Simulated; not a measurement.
**H_Se in CdSe (P6_3mc), charge 0**

Aim: the structure, spin and electronic states of H_Se in CdSe (P6_3mc) with charge 0. The model is a cell of 72 host atoms with 1 Se taken out and 1 H put in.

Method: plane-wave PAW DFT, r2SCAN; relaxation and single points of a defect supercell.

## 1. The structure

The cell holds 72 atoms: 36 Cd, 35 Se and 1 H. Cell: a = 13.023 Å, b = 13.023 Å, c = 14.159 Å, α = 90.0°, β = 90.0°, γ = 120.0°. It derives from CdSe (space group P6_3mc). Nearest the centre at fractional (0.556, 0.444, 0.438): H36 at 0.00 Å, Cd29 at 2.66 Å, Cd61 at 2.66 Å, Cd37 at 2.66 Å, Cd34 at 2.66 Å, Se27 at 4.34 Å, Se31 at 4.34 Å, Se59 at 4.34 Å.

Known beforehand: the electronic dielectric constant, (8.02, 8.02, 8.09), and the static one, (11.43, 11.43, 12.09), computed on the host (DFPT, PBEsol, on the r2SCAN cell), and a cell off the functional's own equilibrium shifts the ionic part.

The cell's shortest repeat is 13.0 Å.

The total moment is held at 1 μB.

## 2. Relaxation, r2SCAN

Each atom starts 0.05 Å or so off its site in a random direction: a symmetric start keeps its symmetry, and would miss off-centre moves and Jahn–Teller distortions. Forces are taken at one point at (¼, ¼, ¼). The electron count is odd, so at least one spin is unpaired; this run locks the moment at 1 μB.

File q0_M1.relax/input.yaml:

```yaml
crystal:
  lattice:
    - [13.02269577, 0.0, 0.0]
    - [-6.51134789, 11.27798537, 0.0]
    - [0.0, 0.0, 14.15932736]
  atoms:
    - { symbol: Cd, position: [0.11111111, 0.22222222, 2.861e-05] }
    - { symbol: Cd, position: [0.22222222, 0.11111111, 0.25002861] }
    - { symbol: Se, position: [0.11111111, 0.22222222, 0.18797139] }
    - { symbol: Se, position: [0.22222222, 0.11111111, 0.43797139] }
    - { symbol: Cd, position: [0.11111111, 0.22222222, 0.50002861] }
    - { symbol: Cd, position: [0.22222222, 0.11111111, 0.75002861] }
    - { symbol: Se, position: [0.11111111, 0.22222222, 0.68797139] }
    - { symbol: Se, position: [0.22222222, 0.11111111, 0.93797139] }
    - { symbol: Cd, position: [0.11111111, 0.55555556, 2.861e-05] }
    - { symbol: Cd, position: [0.22222222, 0.44444444, 0.25002861] }
    - { symbol: Se, position: [0.11111111, 0.55555556, 0.18797139] }
    - { symbol: Se, position: [0.22222222, 0.44444444, 0.43797139] }
    - { symbol: Cd, position: [0.11111111, 0.55555556, 0.50002861] }
    - { symbol: Cd, position: [0.22222222, 0.44444444, 0.75002861] }
    - { symbol: Se, position: [0.11111111, 0.55555556, 0.68797139] }
    - { symbol: Se, position: [0.22222222, 0.44444444, 0.93797139] }
    - { symbol: Cd, position: [0.11111111, 0.88888889, 2.861e-05] }
    - { symbol: Cd, position: [0.22222222, 0.77777778, 0.25002861] }
    - { symbol: Se, position: [0.11111111, 0.88888889, 0.18797139] }
    - { symbol: Se, position: [0.22222222, 0.77777778, 0.43797139] }
    - { symbol: Cd, position: [0.11111111, 0.88888889, 0.50002861] }
    - { symbol: Cd, position: [0.22222222, 0.77777778, 0.75002861] }
    - { symbol: Se, position: [0.11111111, 0.88888889, 0.68797139] }
    - { symbol: Se, position: [0.22222222, 0.77777778, 0.93797139] }
    - { symbol: Cd, position: [0.44444444, 0.22222222, 2.861e-05] }
    - { symbol: Cd, position: [0.55555556, 0.11111111, 0.25002861] }
    - { symbol: Se, position: [0.44444444, 0.22222222, 0.18797139] }
    - { symbol: Se, position: [0.55555556, 0.11111111, 0.43797139] }
    - { symbol: Cd, position: [0.44444444, 0.22222222, 0.50002861] }
    - { symbol: Cd, position: [0.55555556, 0.11111111, 0.75002861] }
    - { symbol: Se, position: [0.44444444, 0.22222222, 0.68797139] }
    - { symbol: Se, position: [0.55555556, 0.11111111, 0.93797139] }
    - { symbol: Cd, position: [0.44444444, 0.55555556, 2.861e-05] }
    - { symbol: Cd, position: [0.55555556, 0.44444444, 0.25002861] }
    - { symbol: Se, position: [0.44444444, 0.55555556, 0.18797139] }
    - { symbol: H, position: [0.55555556, 0.44444444, 0.43797139] }
    - { symbol: Cd, position: [0.44444444, 0.55555556, 0.50002861] }
    - { symbol: Cd, position: [0.55555556, 0.44444444, 0.75002861] }
    - { symbol: Se, position: [0.44444444, 0.55555556, 0.68797139] }
    - { symbol: Se, position: [0.55555556, 0.44444444, 0.93797139] }
    - { symbol: Cd, position: [0.44444444, 0.88888889, 2.861e-05] }
    - { symbol: Cd, position: [0.55555556, 0.77777778, 0.25002861] }
    - { symbol: Se, position: [0.44444444, 0.88888889, 0.18797139] }
    - { symbol: Se, position: [0.55555556, 0.77777778, 0.43797139] }
    - { symbol: Cd, position: [0.44444444, 0.88888889, 0.50002861] }
    - { symbol: Cd, position: [0.55555556, 0.77777778, 0.75002861] }
    - { symbol: Se, position: [0.44444444, 0.88888889, 0.68797139] }
    - { symbol: Se, position: [0.55555556, 0.77777778, 0.93797139] }
    - { symbol: Cd, position: [0.77777778, 0.22222222, 2.861e-05] }
    - { symbol: Cd, position: [0.88888889, 0.11111111, 0.25002861] }
    - { symbol: Se, position: [0.77777778, 0.22222222, 0.18797139] }
    - { symbol: Se, position: [0.88888889, 0.11111111, 0.43797139] }
    - { symbol: Cd, position: [0.77777778, 0.22222222, 0.50002861] }
    - { symbol: Cd, position: [0.88888889, 0.11111111, 0.75002861] }
    - { symbol: Se, position: [0.77777778, 0.22222222, 0.68797139] }
    - { symbol: Se, position: [0.88888889, 0.11111111, 0.93797139] }
    - { symbol: Cd, position: [0.77777778, 0.55555556, 2.861e-05] }
    - { symbol: Cd, position: [0.88888889, 0.44444444, 0.25002861] }
    - { symbol: Se, position: [0.77777778, 0.55555556, 0.18797139] }
    - { symbol: Se, position: [0.88888889, 0.44444444, 0.43797139] }
    - { symbol: Cd, position: [0.77777778, 0.55555556, 0.50002861] }
    - { symbol: Cd, position: [0.88888889, 0.44444444, 0.75002861] }
    - { symbol: Se, position: [0.77777778, 0.55555556, 0.68797139] }
    - { symbol: Se, position: [0.88888889, 0.44444444, 0.93797139] }
    - { symbol: Cd, position: [0.77777778, 0.88888889, 2.861e-05] }
    - { symbol: Cd, position: [0.88888889, 0.77777778, 0.25002861] }
    - { symbol: Se, position: [0.77777778, 0.88888889, 0.18797139] }
    - { symbol: Se, position: [0.88888889, 0.77777778, 0.43797139] }
    - { symbol: Cd, position: [0.77777778, 0.88888889, 0.50002861] }
    - { symbol: Cd, position: [0.88888889, 0.77777778, 0.75002861] }
    - { symbol: Se, position: [0.77777778, 0.88888889, 0.68797139] }
    - { symbol: Se, position: [0.88888889, 0.77777778, 0.93797139] }
  host:
    repeats: [3, 3, 2]
    atoms:
      - { symbol: Cd, position: [0.33333333, 0.66666667, 5.722e-05] }
      - { symbol: Cd, position: [0.66666667, 0.33333333, 0.50005722] }
      - { symbol: Se, position: [0.33333333, 0.66666667, 0.37594278] }
      - { symbol: Se, position: [0.66666667, 0.33333333, 0.87594278] }
basis:
  ecutwfc: 500
  xc_grid: 2
hamiltonian:
  xc: r2scan
  pseudopotentials: { kind: paw, paw: { folder: soft_1 } }
kpoints:
  mp_grid: { grid: [1, 1, 1], shift: [0.25, 0.25, 0.25] }
magnetization:
  spin_polarized: true
  initial_magnetization: 1
  spin_locking: { lock_magnetization: hard }
scf:
  occupations: { method: fixed }
  max_iter: 60
output:
  forces: true
  charged_corrections:
    epsilon: [8.02, 8.02, 8.09]
    static_epsilon: [11.43, 11.43, 12.09]
    defect_position: [0.555556, 0.444444, 0.437971]
relax:
  f_tol: 0.02
  max_steps: 80
  random_displacement: { amplitude: 0.05, seed: 817 }
checkpoint:
  write: "../q0_M1.relax.run"
  compress: false
  write_wavefunctions: true
  write_every: 100000
```

Run with:

```bash
dft run input.yaml --threads 5 --pin off --max-ram 37683MiB --backend cuda --events-out ev --progress --plain --runs-dir out
```

Numbers of over 12 decimals in the logs are rounded to 6 here.

The log of the run:

```text
[... repeated set-up lines and file paths are left out, and long positions are rounded to six places ...]
Warning: This run holds its total moment fixed (magnetization.spin_locking.lock_magnetization: hard) and mixes its density by anderson or broyden (scf.mixing.algorithm, typed or taken by auto). [...]
Engine: dft, x86_64-unknown-linux-gnu
Pseudopotentials: kind: paw
Pseudopotential: Cd, paw, valence charge 20, recommended cutoff 500 eV (meta_gga), soft_1/Cd.paw
Pseudopotential: Se, paw, valence charge 16, recommended cutoff 500 eV (meta_gga), soft_1/Se.paw
Pseudopotential: H, paw, valence charge 1, recommended cutoff 500 eV (meta_gga), soft_1/H.paw
Functional definition: r2SCAN
  parameter k0 = 0.174
  parameter k1 = 0.065
  parameter a1 = 4.9479
  exchange = r2scan_x(k0 = k0, k1 = k1, a1 = a1)
  correlation = r2scan_c
device memory: the entry about to start is reckoned to put 17.9 GiB on a device that reports 78.6 GiB free
GPU FFT provider: cuFFT
GPU libraries: cuBLAS 13.8.2, cuFFT 12.4.0, cuSOLVER 12.3.4
Crystal: 72 atoms, lattice volume = 2079.577 Å³
Basis set: ecut = 500 eV, 52785 PW (Γ), exchange–correlation on 192×192×216 points (8 copies of the dense FFT grid, shifted against one another)
Bands: 770, of which v1, the nominal top of the filled ones, is band 641 counted from 1 (640 counted from 0)
Symmetry: 1 space group operations
k-points: 1
Non-local potential: Cd, projectors of the file, l = 0: 3, l = 1: 2, l = 2: 2, l = 3: 1
Non-local potential: Se, projectors of the file, l = 0: 2, l = 1: 2, l = 2: 3, l = 3: 1
Non-local potential: H, projectors of the file, l = 0: 2, l = 1: 1
PAW form: soft (Blöchl's): semilocal exchange-correlation on the pseudo side does not see the compensation charge
PAW frozen core: Cd, regenerated for the run's functional (the file was generated under x = pbe(κ = 0.804, μ = 0.219515), c = pbe(β = 0.066725))
PAW frozen core: Se, regenerated for the run's functional (the file was generated under x = pbe(κ = 0.804, μ = 0.219515), c = pbe(β = 0.066725))
PAW one-centre angular grid: Cd, 590 points (default); XC on 160 Gauss nodes
PAW one-centre angular grid: Se, 590 points (default); XC on 160 Gauss nodes
PAW one-centre angular grid: H, 302 points (default); XC on 160 Gauss nodes
Starting moments: Σ|m| = 1 μB on 72 of 72 sites
Initial wavefunctions: pseudopotential atomic-orbital guess
GPU buffer pool allocated for 995328 grid points (all kernels)
GPU transforms: local potential and band sums: pruned to the plane-wave sphere, on 96×96×108
Functional: x = r2scan, c = r2scan; τ floored in thin density (d = 2e-4 eV/Å³)
SCF iter   1: F=—  HF=-489473.476237 eV  |F-HF|=—  |Δ(HF+E_count)|=         —  Δρ=2.56e-2 (↑2.56e-2 ↓2.55e-2)  dr2=5.41e1  dr2_τ=2.64e-2  dr2_m=3.01e-2  M=1.000 μB ∫|m|=1.015 μB  β_m=1.20  ethr=3.10e-3  ⟨swp⟩=5.0  Hψ=4208  notcnv=0  defer=254
preconditioner: auto → Resta (q_TF=auto, 2.517 Å⁻¹)  ε∞=3.5  [insulator: Δε(μ)=0.190 eV  Ē_g=13.118 eV  n_scr=562 (ndim 8)  ℏωp=20.6 eV  f_vac=0.175  ε∞_Penn≈3.5]
spin=Collinear: Resta preconditioning applied to the charge; magnetization (m = ρ↑ − ρ↓) channel mixes plain (no charge-response kernel on spin).
SCF iter   2: F=—  HF=-489462.664829 eV  |F-HF|=—  |Δ(HF+E_count)|=    1.08e1  Δρ=1.56e-2 (↑1.55e-2 ↓1.56e-2)  dr2=1.82e1  dr2_τ=1.58e-1  dr2_m=1.35e-3  M=1.000 μB ∫|m|=1.116 μB  β_m=1.20  ethr=3.10e-3  ⟨swp⟩=2.5  Hψ=2276  notcnv=0  defer=251  κ⁻¹=1.0e0(r=1)
SCF iter   3: F=—  HF=-489458.508582 eV  |F-HF|=—  |Δ(HF+E_count)|=    4.16e0  Δρ=6.31e-3 (↑6.31e-3 ↓6.02e-3)  dr2=1.80e0  dr2_τ=1.02e-2  dr2_m=3.23e-3  M=1.000 μB ∫|m|=1.163 μB  β_m=1.20  ethr=1.42e-3  ⟨swp⟩=3.0  Hψ=2296  notcnv=0  defer=255  κ⁻¹=1.6e-2(r=2)
SCF iter   4: F=—  HF=-489458.416431 eV  |F-HF|=—  |Δ(HF+E_count)|=   9.22e-2  Δρ=3.29e-3 (↑3.04e-3 ↓3.29e-3)  dr2=5.54e-1  dr2_τ=2.54e-3  dr2_m=1.32e-3  M=1.000 μB ∫|m|=1.104 μB  β_m=1.20  ethr=1.40e-4  ⟨swp⟩=2.0  Hψ=1612  notcnv=0  defer=255  κ⁻¹=7.7e-3(r=3)
SCF iter   5: F=—  HF=-489458.476958 eV  |F-HF|=—  |Δ(HF+E_count)|=   6.05e-2  Δρ=7.14e-4 (↑6.69e-4 ↓7.14e-4)  dr2=5.37e-2  dr2_τ=3.45e-4  dr2_m=8.24e-4  M=1.000 μB ∫|m|=1.102 μB  β_m=1.20  ethr=4.32e-5  ⟨swp⟩=3.0  Hψ=2390  notcnv=0  defer=255  κ⁻¹=8.4e-4(r=4)
SCF iter   6: F=—  HF=-489458.493100 eV  |F-HF|=—  |Δ(HF+E_count)|=   1.61e-2  Δρ=4.84e-4 (↑4.84e-4 ↓4.34e-4)  dr2=2.69e-2  dr2_τ=6.93e-5  dr2_m=1.13e-4  M=1.000 μB ∫|m|=1.118 μB  β_m=1.20  ethr=4.19e-6  ⟨swp⟩=3.0  Hψ=1861  notcnv=0  defer=255  κ⁻¹=2.7e-4(r=5)
SCF iter   7: F=—  HF=-489458.463821 eV  |F-HF|=—  |Δ(HF+E_count)|=   2.93e-2  Δρ=2.68e-4 (↑1.98e-4 ↓2.68e-4)  dr2=4.48e-3  dr2_τ=2.46e-5  dr2_m=1.22e-4  M=1.000 μB ∫|m|=1.126 μB  β_m=1.20  ethr=2.10e-6  ⟨swp⟩=3.0  Hψ=2494  notcnv=0  defer=255  κ⁻¹=1.0e-4(r=6)
SCF iter   8: F=—  HF=-489458.493688 eV  |F-HF|=—  |Δ(HF+E_count)|=   2.99e-2  Δρ=1.52e-4 (↑1.52e-4 ↓1.48e-4)  dr2=1.57e-3  dr2_τ=8.42e-6  dr2_m=1.36e-5  M=1.000 μB ∫|m|=1.122 μB  β_m=1.20  ethr=3.50e-7  ⟨swp⟩=2.0  Hψ=2157  notcnv=0  defer=255  κ⁻¹=1.3e-5(r=7)
[...]
relax step  11: F+E_penalty+E_count = -489459.80839346 eV  Δ(F+E_penalty+E_count) = -2.954e-3 eV  max|allowed force component| = 4.504e-2 eV/Å  Δτ_max = 0.1247 Å  (11 SCF iters, accepted)
relax step  12: F+E_penalty+E_count = -489459.80966853 eV  Δ(F+E_penalty+E_count) = -1.275e-3 eV  max|allowed force component| = 1.530e-2 eV/Å  Δτ_max = 0.0548 Å  (8 SCF iters, dr2 threshold 2.03e-6 eV, accepted)
relax step  13: F+E_penalty+E_count = -489459.80966881 eV  Δ(F+E_penalty+E_count) = -2.875e-7 eV  max|allowed force component| = 1.590e-2 eV/Å  Δτ_max = 0.0000 Å  (4 SCF iters, accepted)
[...]
relax step  14: F+E_penalty+E_count = -489459.81009493 eV  Δ(F+E_penalty+E_count) = -4.261e-4 eV  max|allowed force component| = 8.297e-3 eV/Å  Δτ_max = 0.0212 Å  (9 SCF iters, accepted)
NSCF: frozen V_eff on 1 k-points
the band table was solved once a step of the walk had ended and its energy, with any forces and stress, was formed, with the checks that follow a solve (6084 applications of the Hamiltonian). They found nothing against the state; [...]
iter 1 solved again at ethr=4.80e-12 eV; its pass at ethr=3.10e-3 eV (dr2=6.15e-8 eV) is discarded
SCF iter   1: F=—  HF=-489459.810095 eV  |F-HF|=—  |Δ(HF+E_count)|=         —  Δρ=1.18e-6 (↑1.17e-6 ↓1.18e-6)  dr2=6.15e-8  dr2_τ=8.86e-10  dr2_m=4.79e-10  M=1.000 μB ∫|m|=1.124 μB  β_m=1.20  ethr=4.80e-12  ⟨swp⟩=2.0  Hψ=5555  notcnv=0
SCF iter   2: F=-489459.810095 eV  HF=-489459.810095 eV  |F-HF|=5.70e-8  |Δ(HF+E_count)|=   4.64e-8  Δρ=9.05e-7 (↑8.97e-7 ↓9.05e-7)  dr2=4.03e-8  dr2_τ=4.32e-10  dr2_m=2.04e-11  M=1.000 μB ∫|m|=1.124 μB  ethr=4.80e-12  ⟨swp⟩=3.0  Hψ=3322  notcnv=0
SCF 15 converged in 2 iterations: F = -489459.810095 eV  dr2 = 4.03e-8
NSCF: frozen V_eff on 1 k-points
the band table was solved once a step of the walk had ended and its energy, with any forces and stress, was formed, with the checks that follow a solve (4714 applications of the Hamiltonian). They found nothing against the state; [...]
SCF converged after 2 iterations
Stability not checked: this state was not tested for a lower state beside it, because the mixer in use, unlike msr1, does not test its closes by its own steps (another_mixer; see scf.mixing.algorithm and scf.lower_state_search)
Magnetization: 1.0000 μB (641.0000 up, 640.0000 down)
Absolute magnetization: 1.1366 μB (∫|ρ↑−ρ↓|, with the PAW one-centre terms)
Spin contamination: 0.0039 ħ² per cell (⟨S²⟩ above its minimum at these occupations)
Per-site moments (μB) at R_I (Å): [(0.000205995, 1.094519), (-2.2391552970733794e-5, 1.092833), (0.000292548, 1.094889), [... 69 left out ...]
Free energy (F): -489459.810095 eV
Harris-Foulkes:  -489459.810095 eV  (|F-HF|=5.70e-8)
Internal energy: -489459.810095 eV  (E = F + TS)
E sigma→0 (E₀):  -489459.810095 eV
Fermi energy:    7.459846 (↑ 7.459846, ↓ 6.266702) eV
--- Per-component energies (eV) ---
  E_band       = -33804.586825
  E_kinetic    = 19746.712075
  E_local      = -239480.298052  (includes V_loc(G=0)·N_el)
  E_nonlocal   = -8015.263939
  E_hartree    = 116161.409508
  E_xc         = -8176.579543
  E_vxc        = -11198.140777  (∫ρ·V_xc dr)
  E_paw        = -223358.960078  (= ΣΔE_a)
  E_vpaw       = -27885.409832  (= ΣTr[D̂ρ^β])
  E_aug_tail   = 0.000093  (compensation charges beyond the density's cutoff)
  E_vtau       = 704.995099  (kinetic-family band-sum trace: ∫τ·v_τ [+ j·A + Jᵃ·Aᵃ] dr)
  E_ewald      = -146254.732027
  E_core_change = -82.098131  (= ΣΔE_core)
  E_smearing   = -0.000000  (= −TS)
  E_closure    = 0.000000  (closes the sum)
  Σ components = -489459.810095   (vs F -489459.810095, Δ=0.00e0)
--- Forces (eV/Å), atoms counted from 1 ---
  atom   1  Cd     0.00036442    -0.00037361     0.00081970
  atom   2  Cd    -0.00181975    -0.00262990    -0.00043266
  [... 24 atoms left out ...]
  atom  27  Se     0.00177721     0.00216952     0.00032943
  [... 1 atom left out ...]
  atom  29  Cd     0.00222746    -0.00051166    -0.00061050
  [... 1 atom left out ...]
  atom  31  Se    -0.00137398    -0.00277524     0.00118015
  [... 2 atoms left out ...]
  atom  34  Cd     0.00048822    -0.00238082     0.00820662
  [... 1 atom left out ...]
  atom  36  H     -0.00238868     0.00103158    -0.00739438
  atom  37  Cd     0.00712828     0.00136047    -0.00058420
  [... 1 atom left out ...]
  atom  39  Se    -0.00679519    -0.00138725     0.00239167
  [... 19 atoms left out ...]
  atom  59  Se     0.00181019     0.00145716     0.00252758
  [... 1 atom left out ...]
  atom  61  Cd    -0.00033176     0.00372210     0.00164519
  [... 1 atom left out ...]
  atom  63  Se     0.00194507     0.00304129    -0.00089572
  [... 9 atoms left out ...]
  max |Σ_I F_I| component: 5.45e-3 eV/Å
--- Band table (eV) ---
  k-point 0 ↑: bands = ["-98.0329", "-98.0087", "-97.9868", "-97.8955", [... 762 left out ...] "14.8839", "14.8892", "14.9608", "14.9982"]
  k-point 0 ↓: bands = ["-98.0285", "-98.0046", "-97.9779", "-97.8947", [... 762 left out ...] "14.8929", "14.8998", "14.9727", "15.0087"]
--- Relaxed structure (14 steps of the walk, 14 accepted, 0 SCFs on fresh bases) ---
  F+E_penalty+E_count = -489459.81009493 eV   max|allowed force component| = 8.297e-3 eV/Å
  atoms:
    - { symbol: Cd, position: [0.112726, 0.223428, -0.000859] }
    - { symbol: Cd, position: [0.215774, 0.103208, 0.249454] }
    [... 24 atoms left out ...]
    - { symbol: Se, position: [0.437849, 0.208026, 0.186261] }
    [... 1 atom left out ...]
    - { symbol: Cd, position: [0.449410, 0.234179, 0.477633] }
    [... 1 atom left out ...]
    - { symbol: Se, position: [0.449270, 0.230586, 0.671742] }
    [... 2 atoms left out ...]
    - { symbol: Cd, position: [0.543330, 0.420339, 0.266799] }
    [... 1 atom left out ...]
    - { symbol: H, position: [0.515061, 0.371396, 0.397573] }
    - { symbol: Cd, position: [0.475405, 0.569400, 0.504798] }
    [... 1 atom left out ...]
    - { symbol: Se, position: [0.448047, 0.556835, 0.691335] }
    [... 19 atoms left out ...]
    - { symbol: Se, position: [0.764761, 0.546535, 0.197407] }
    [... 1 atom left out ...]
    - { symbol: Cd, position: [0.753457, 0.567810, 0.503883] }
    [... 1 atom left out ...]
    - { symbol: Se, position: [0.777551, 0.556886, 0.690770] }
    [... 9 atoms left out ...]
```

Run time: 62 s. Hardware: 1 × NVIDIA H100 80GB HBM3 with 5 threads of AMD EPYC 7R13 (Zen 3), shared host; peak memory 6.8 GiB; 2 min of CPU time.

Step by step:

```tsv
step	energy less that of the first step (eV)	largest force component (eV/Å)
1	0.0000	0.6584
2	-0.7230	0.2888
3	-0.8878	0.1901
4	-1.0117	0.3706
5	-1.1243	0.2856
6	-1.2208	0.1674
7	-1.2824	0.0951
8	-1.2994	0.0896
9	-1.3092	0.0320
10	-1.3108	0.0321
11	-1.3138	0.0450
12	-1.3150	0.0153
13	-1.3150	0.0159
14	-1.3155	0.0083
```

The atoms that moved most (Å, from the sites as typed, ahead of the random displacement):

```tsv
atom	dx	dy	dz	length
H36	-0.053	-0.822	-0.572	1.003
Cd61	-0.398	0.140	0.054	0.425
Cd34	-0.003	-0.270	0.237	0.360
Cd37	0.312	0.158	0.067	0.356
Cd29	-0.014	0.136	-0.318	0.346
Se60	-0.188	0.148	0.078	0.252
Se31	0.007	0.096	-0.230	0.249
Se12	0.177	0.144	0.076	0.240
```

The largest force component ends at 0.0083 eV/Å, within the tolerance of 0.02 eV/Å. The energy fell by 1.32 eV, counted from the randomly displaced start.

Neighbours of H36 at the end:

```tsv
atom	distance (Å)
Cd29	1.919
Cd34	1.933
Cd61	3.241
Cd37	3.248
Se27	3.514
Se4	3.676
Se28	3.721
Se35	4.008
Se59	4.049
```

(Continued in part 2 of 2.)

[Logs are printed without paths, hosts, clocks, repeated set-up lines and the standing remarks that a program may print on its own settings, such as how far it seeks lower states.]

[Hosts, paths, dates, database ids (printed as entryN), source tags and the programs' standing remarks are cut or masked in the printed files.]

[A defect's name tells the site on which it was built; relaxed atoms can leave that site.]

[For some hosts the program warned that the k-mesh of the response run may be too coarse for force constants and the static dielectric constant; such warnings are not shown here.]
